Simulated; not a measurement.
# V_N in AlN (F-43m), charge 0, part 2 of 2

One charge state (0) of a vacancy in AlN (F-43m), run in a cell of 54 host atoms with 1 N taken out.

Plane-wave PAW DFT, r2SCAN; relaxation and single points of a defect supercell.

So far: The starting structure; Relaxation, r2SCAN.

**3. Single point on the relaxed structure**

Level of this step: plane-wave PAW DFT, r2SCAN; single point of a neutral defect supercell on the structure relaxed with r2SCAN; PAW set soft_1.

Defect states can disperse in a cell of this size, so the energy is taken again at a 2×2×2 shifted mesh, on the relaxed structure. This run also reports how far each state near the gap is spread, and the spin density at the nuclei.

The sampling is now a 2×2×2 shifted mesh.

Input file q0_M1.point/input.yaml:

```yaml
crystal:
  checkpoint: "../q0_M1.relax.run"
  host: checkpoint
basis:
  ecutwfc: 500
  xc_grid: 2
hamiltonian:
  xc: r2scan
  pseudopotentials: { kind: paw, paw: { folder: soft_1 } }
kpoints:
  mp_grid: { grid: [2, 2, 2], shift: [0.5, 0.5, 0.5] }
magnetization:
  spin_polarized: true
  initial_magnetization: 1
  spin_locking: { lock_magnetization: hard }
scf:
  occupations: { method: fermi_dirac, width: 0.01 }
  max_iter: 80
output:
  forces: true
  eigenvalues: true
  charged_corrections:
    epsilon: 4.64
    static_epsilon: 8.51
    defect_position: [0.416667, 0.416667, 0.416667]
  eigenstates: { localisation: true }
  populations: true
  efg: {}
checkpoint:
  read: "../q0_M1.relax.run"
  write: "../q0_M1.point.run"
  compress: false
  write_wavefunctions: false
  write_every: 100000
```

The run is started by

```console
dft run input.yaml --threads 4 --pin off --max-ram 7536MiB --backend cpu --events-out ev --progress --plain --runs-dir out
```

Numbers of over 12 decimals in the logs are rounded to 6 here.

The program printed:

```text
[...]
crystal.checkpoint: the structure is that of <dir>, a `relax` run, at its step 6: its result, under r2scan at a charge of 0 e; 53 atoms read, 0 with a starting moment; crystal.structure_sha256 for this input is
[...]
Crystal: 53 atoms, lattice volume = 588.824 Å³
Basis set: ecut = 500 eV, 15065 PW (Γ), exchange–correlation on 144×144×144 points (8 copies of the dense FFT grid, shifted against one another)
Bands: 159, of which v1, the nominal top of the filled ones, is band 106 counted from 1 (105 counted from 0)
Symmetry: 1 space group operations
[...]
k-points: 4 of 8 (time reversal used)
[...]
Stability of the state it starts from, as read at its close in the collinear treatment: not read, because the mixer in use, unlike msr1, does not test its closes by its own steps (another_mixer); its run was given moments
Starting moments: Σ|m| = 1 μB on 53 of 53 sites; this step starts from the density that it was given
[...]
SCF iter  11: F=-24676.004045 eV  HF=-24676.004045 eV  |F-HF|=2.20e-9  |Δ(HF+E_count)|=   8.56e-9  Δρ=7.99e-7 (↑7.77e-7 ↓7.99e-7)  dr2=1.38e-8  dr2_τ=8.15e-11  dr2_m=1.82e-10  M=1.000 μB ∫|m|=1.185 μB  ethr=1.81e-11  ⟨swp⟩=3.2  Hψ=2929  notcnv=0
SCF 1 converged in 11 iterations: F = -24676.004045 eV  dr2 = 1.38e-8
[...]
this state was not tested for a lower state beside it, because the mixer in use, unlike msr1, does not test its closes by its own steps (another_mixer; see scf.mixing.algorithm and scf.lower_state_search)
SCF converged after 11 iterations
Magnetization: 1.0000 μB (106.0000 up, 105.0000 down)
Absolute magnetization: 1.1917 μB (∫|ρ↑−ρ↓|, with the PAW one-centre terms)
[...]
Per-site moments (μB) at R_I (Å): [(0.000316283, 0.790375), (0.000335391, 0.790090), (0.00282648, 0.787965), [... 50 left out ...]
Free energy (F): -24676.004045 eV
[...]
Internal energy: -24676.004045 eV  (E = F + TS)
E sigma→0 (E₀):  -24676.004045 eV
Fermi energy:    9.889077 (↑ 9.889080, ↓ 8.614270) eV
[...]
--- Forces (eV/Å), atoms counted from 1 ---
  atom   1  Al     0.04388437     0.03903365     0.05064624
  atom   2  N     -0.01327824    -0.03543360    -0.02203194
  [... 9 atoms left out ...]
  atom  12  N     -0.03720346     0.03367074    -0.03039760
  [... 9 atoms left out ...]
  atom  22  N     -0.00076607    -0.05346835    -0.00102775
  [... 1 atom left out ...]
  atom  24  N      0.03043228     0.06420865    -0.03739596
  [... 2 atoms left out ...]
  atom  27  Al     0.09265239     0.10982773     0.08960472
  atom  28  Al    -0.14230275    -0.00349863    -0.06412026
  [... 3 atoms left out ...]
  atom  32  Al    -0.01888549    -0.11668040    -0.02354348
  atom  33  N     -0.05867392     0.01522980    -0.05671182
  [... 5 atoms left out ...]
  atom  39  N     -0.03806464     0.07213752     0.02420178
  [... 3 atoms left out ...]
  atom  43  N     -0.02835529     0.03325089    -0.03827600
  atom  44  Al    -0.06085724    -0.00757037    -0.14047914
  [... 9 atoms left out ...]
  max |Σ_I F_I| component: 3.27e-3 eV/Å
--- PAW observables at the nuclei: V_zz in 10²¹ V/m², potentials from the cell's mean, atoms counted from 1 ---
  [... 22 lines on atoms farther from the defect left out ...]
  atom  12  N  V_zz =    +1.087926   η = 0.1976   by run symmetry: allowed
            electrostatic potential = -515.536648 V   contact ρ = 1411.464893 e/Å³   contact ρ_s (e/Å³): all electrons -0.031335, valence -0.034742
  [... 18 lines on atoms farther from the defect left out ...]
  atom  22  N  V_zz =    +1.124539   η = 0.1554   by run symmetry: allowed
[...]
atom  24  N  V_zz =    -0.248770   η = 0.9844   by run symmetry: allowed
[...]
atom  27  Al V_zz =    +2.838120   η = 0.4161   by run symmetry: allowed
[...]
atom  28  Al V_zz =    +2.705442   η = 0.3745   by run symmetry: allowed
[...]
atom  32  Al V_zz =    +2.564067   η = 0.3807   by run symmetry: allowed
[...]
atom  33  N  V_zz =    +1.127549   η = 0.0666   by run symmetry: allowed
[...]
atom  39  N  V_zz =    -0.244394   η = 1.0000   by run symmetry: allowed
[...]
atom  43  N  V_zz =    +1.085445   η = 0.1995   by run symmetry: allowed
[...]
atom  44  Al V_zz =    +2.708250   η = 0.3792   by run symmetry: allowed
[...]
--- Band table (eV; the first three rows and the last of 8) ---
[...]
[... further k-points left out ...]
--- Löwdin populations: 53 sites ---
  site symbol       q [e]    m [muB]
     0     Al      1.9046     0.0014
     1      N      6.0307     0.0007
  [... 9 atoms left out ...]
    11      N      6.0087    -0.0036
  [... 9 atoms left out ...]
    21      N      6.0099    -0.0030
  [... 1 atom left out ...]
    23      N      6.0268     0.0264
  [... 2 atoms left out ...]
    26     Al      2.1618     0.1619
    27     Al      2.1677     0.1440
  [... 3 atoms left out ...]
    31     Al      2.1760     0.1311
    32      N      6.0100    -0.0028
  [... 5 atoms left out ...]
    38      N      6.0268     0.0264
  [... 3 atoms left out ...]
    42      N      6.0088    -0.0036
    43     Al      2.1675     0.1441
  [... 9 atoms left out ...]
  spilling = 0.008111 (of n_electrons = 211.000000)
```

It took 1.9 min on 4 threads of Arm Neoverse V1, shared host; peak memory 3 GiB; 7.5 min of CPU time.

Under r2SCAN at a 2×2×2 shifted mesh the largest force component on this structure is 0.14 eV/Å, so it isn't at rest in these settings.

States next to the filling edge at the first k-point, on the run's own zero (eigenstates.tsv). The participation number counts the atoms that a state is spread over, of 53; bands count from 0.

| spin | band | energy (eV) | occupation | participation | largest share on | share |
| --- | --- | --- | --- | --- | --- | --- |
| down | 99 | 5.750 | 1.00 | 30.0 | N12 | 0.05 |
| down | 100 | 5.805 | 1.00 | 30.4 | N53 | 0.06 |
| down | 101 | 5.815 | 1.00 | 29.5 | N53 | 0.07 |
| down | 102 | 6.016 | 1.00 | 29.5 | N47 | 0.06 |
| down | 103 | 6.018 | 1.00 | 27.9 | N35 | 0.06 |
| down | 104 | 6.595 | 1.00 | 11.2 | Al32 | 0.15 |
| down | 105 | 10.537 | 0.00 | 16.4 | Al27 | 0.17 |
| down | 106 | 10.996 | 0.00 | 15.3 | Al28 | 0.14 |
| down | 107 | 11.075 | 0.00 | 48.4 | Al32 | 0.04 |
| down | 108 | 11.100 | 0.00 | 32.4 | Al32 | 0.08 |
| down | 109 | 11.235 | 0.00 | 32.9 | Al32 | 0.09 |
| up | 100 | 5.788 | 1.00 | 31.0 | N53 | 0.06 |
| up | 101 | 5.803 | 1.00 | 29.5 | N53 | 0.07 |
| up | 102 | 6.005 | 1.00 | 29.1 | N47 | 0.06 |
| up | 103 | 6.007 | 1.00 | 27.4 | N51 | 0.06 |
| up | 104 | 6.328 | 1.00 | 13.1 | Al32 | 0.13 |
| up | 105 | 9.573 | 1.00 | 12.5 | Al27 | 0.16 |
| up | 106 | 10.761 | 0.00 | 16.6 | Al32 | 0.15 |
| up | 107 | 10.936 | 0.00 | 40.3 | Al27 | 0.06 |
| up | 108 | 11.036 | 0.00 | 16.9 | Al28 | 0.13 |
| up | 109 | 11.080 | 0.00 | 49.2 | Al9 | 0.03 |
| up | 110 | 11.227 | 0.00 | 43.6 | Al28 | 0.05 |

Under r2SCAN at the first k-point of a 2×2×2 shifted mesh, the highest filled state is spin up, spread over 12 of 53 atoms, and the lowest empty one, 0.96 eV above it, is spin down, spread over 16 of 53 atoms.

Löwdin populations of the atoms near the centre, and their excess over far atoms of the same element, which can also hold differences between inequivalent host sites (the log counts sites from 0):

| atom | distance from the centre (Å) | electrons | excess |
| --- | --- | --- | --- |
| Al32 | 1.92 | 2.176 | 0.267 |
| Al44 | 1.93 | 2.168 | 0.258 |
| Al28 | 1.93 | 2.168 | 0.259 |
| Al27 | 1.97 | 2.162 | 0.253 |
| N43 | 3.10 | 6.009 | -0.022 |
| N12 | 3.10 | 6.009 | -0.022 |
| N33 | 3.10 | 6.010 | -0.021 |
| N22 | 3.10 | 6.010 | -0.021 |

The atoms' spheres hold 0.30 of the 1 μB, none over 0.03 μB.

Contact couplings A = (2/3) μ0 ge μB gN μN ρs / (2S h), for each element's most abundant magnetic isotope:

| atom | isotope | distance from the centre (Å) | contact spin density (e/Å³) | A (MHz) |
| --- | --- | --- | --- | --- |
| Al27 | 27Al | 1.97 | 1.03 | 177.9 |
| Al44 | 27Al | 1.93 | 0.892 | 154.1 |
| Al28 | 27Al | 1.93 | 0.892 | 154.0 |
| Al32 | 27Al | 1.92 | 0.740 | 127.9 |
| Al3 | 27Al | 4.83 | 0.130 | 22.5 |
| Al19 | 27Al | 4.83 | 0.130 | 22.5 |
| Al25 | 27Al | 4.83 | 0.119 | 20.6 |
| Al9 | 27Al | 4.82 | 0.119 | 20.6 |
| N10 | 14N | 3.18 | 0.360 | 17.2 |
| N26 | 14N | 3.18 | 0.360 | 17.2 |

From the caveats of place-levels on the r2SCAN run of this state at a 2×2×2 shifted mesh, each cut to its opening words:

- charge 0 (1 μB): flagged: stability check not made

**4. What came out**

```
charge                                                                 : 0
total moment                                                           : 1.00 μB, locked in the input
energy gained in the first finished relaxation of this state as set up : 1.31 eV, from the randomly displaced start
largest displacement from the ideal sites                              : 0.11 Å
atoms nearest to the centre                                            : Al 1.92, Al 1.93, Al 1.93, Al 1.97, N 3.10, N 3.10, N 3.10, N 3.10, N 3.15, N 3.15, N 3.16 Å
highest filled state at the first k-point                              : spin up, spread over 12 of 53 atoms
lowest empty state at the first k-point                                : 0.96 eV above it, spin down, spread over 16 of 53 atoms
largest contact hyperfine coupling                                     : 178 MHz (27Al, Al27)
```

**Reading.** At charge 0 the cell relaxes by 1.31 eV from its start (a figure that depends in part on that start) in its first finished relaxation; after the last one (r2SCAN) atoms stand up to 0.11 Å from the ideal sites; at the first k-point the highest filled state is spread over 12 of 53 atoms and the lowest empty one lies 0.96 eV above it. place-levels (r2SCAN) holds charge 0 at 1 μB, and puts (+1/0) at 3.55 eV and (0/−1) at 4.24 eV above the valence top, with a gap of 3.88 eV. The energy fell by 1.307 eV from the randomly displaced start; against the sites as typed, Al27 ends farthest off, by 0.11 Å, once the mean shift is taken out. What this leaves open: r2SCAN makes the gap too small and tends to spread out bound carriers; force components of up to 0.14 eV/Å remain in a run at the final settings.

[Logs are printed without paths, hosts, clocks, repeated set-up lines and the standing remarks that a program may print on its own settings, such as how far it seeks lower states.]

[Hosts, paths, dates, database ids (printed as entryN), source tags and the programs' standing remarks are cut or masked in the printed files.]

[A defect's name tells the site on which it was built; relaxed atoms can leave that site.]

[For some hosts the program warned that the k-mesh of the response run may be too coarse for force constants and the static dielectric constant; such warnings are not shown here.]
